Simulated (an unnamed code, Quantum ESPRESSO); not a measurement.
## Hf: heat capacity C_V against temperature, fitted and tested on a withheld row

This is not the structure that Hf takes at ambient pressure and room temperature (hexagonal, No. 194); it is a model or a phase of other conditions.

System: Hf, 1 Hf in the cell, space group Fm-3m. Cell as run: a = 3.068, b = 3.068, c = 3.068 Å, angles 60.0, 60.0, 60.0°, 1 atoms.

Method: DFT LDA, scalar-relativistic, plane waves, PseudoDojo norm-conserving pseudopotentials (Quantum ESPRESSO 7.5). Settings shared by all rows: cutoff 58 Ry, 12×12×12 k-mesh, Methfessel-Paxton occupations, smearing width 0.02 Ry, 4×4×4 q-mesh, acoustic sum rule “crystal”, DOS mesh 18×18×18. λ is 1.2 by Gaussian broadening on the dense mesh and 1.5 by the unnamed code's sums without a broadening; neither is converged in the meshes. These are harmonic frequencies at zero temperature: anharmonic shifts and linewidths and thermal expansion are left out. Spin-orbit coupling is left out, which can matter for the heavy elements here. The cutoff lies under the value recommended for these files.

Harmonic thermodynamic functions per atom, summed over the density of states scaled to three modes an atom; melting is ignored.

Computed values, one withheld:

| temperature (K) | heat capacity C_V (J/mol-atom/K) |
| --- | --- |
| 0 | 0.00 |
| 50 | 15.17 |
| 100 | 21.77 |
| 200 | 24.09 |
| 300 | 24.56 |
| 400 | 24.73 |
| 500 | 24.80 |
| 600 | 24.85 |
| 700 | 24.87 |
| 800 | 24.89 |
| 900 | 24.90 |
| 1000 | ? |

Q: Fit the rows given and predict the heat capacity C_V at temperature = 1000 K.

**Law.** At high temperature the harmonic heat capacity approaches 3R as C_V = 3R (1 − Θ²/20T² + b/T⁴), a parabola in 1/T², with Θ the second-moment Debye temperature. Only rows above 0.85 × 3R are used. In symbols, C_V = c0 + c1 w + c2 w², w = 10⁴/T², with heat capacity C_V in J/mol-atom/K.

**Fit.** Least squares on 9 rows gives c0 = 24.9435, c1 = -3.491 and c2 = 0.31746.

| temperature (K) | w | computed | fit | computed − fit |
| --- | --- | --- | --- | --- |
| 100 | 1 | 21.77 | 21.770 | 0.000 |
| 200 | 0.25 | 24.09 | 24.091 | -0.001 |
| 300 | 0.11111 | 24.56 | 24.560 | 0.000 |
| 400 | 0.0625 | 24.73 | 24.727 | 0.003 |
| 500 | 0.04 | 24.80 | 24.804 | -0.004 |
| 600 | 0.027778 | 24.85 | 24.847 | 0.003 |
| 700 | 0.020408 | 24.87 | 24.872 | -0.002 |
| 800 | 0.015625 | 24.89 | 24.889 | 0.001 |
| 900 | 0.012346 | 24.90 | 24.900 | 0.000 |

The intercept, 24.94, stands against 3R = 24.94 J/(mol K). From the linear term, Θ = √(−20 × 10⁴ c1 / c0) = 167 K.

**Prediction.** At temperature = 1000 K, w = 0.01, so the law predicts 24.909 J/mol-atom/K. The computed value is 24.91 J/mol-atom/K, within one unit of its last digit of the prediction. The row lies beyond the fitted rows, so this is an extrapolation. The miss is of the size of the rounding of the printed values.

Wall times in the study that this comes from, which may hold more runs than are used here (LDA, Hf, 1 atom, k-mesh 12×12×12, cutoff 58 Ry, q-mesh 4×4×4), on shared hosts:

| program | run | hardware | wall time |
| --- | --- | --- | --- |
| Quantum ESPRESSO's ph.x | phonons by linear response | 4 MPI ranks of Arm Neoverse V2 | 18 min |
| Quantum ESPRESSO's matdyn.x | phonon density of states, Eliashberg function | 1 thread of Arm Neoverse V2 | 4.9 s |

Each time is that of one step. Some steps read the files of earlier runs, which need not all be listed here.

[Hosts, paths, dates, database ids (printed as entryN), source tags and the programs' standing remarks are cut or masked in the printed files.]
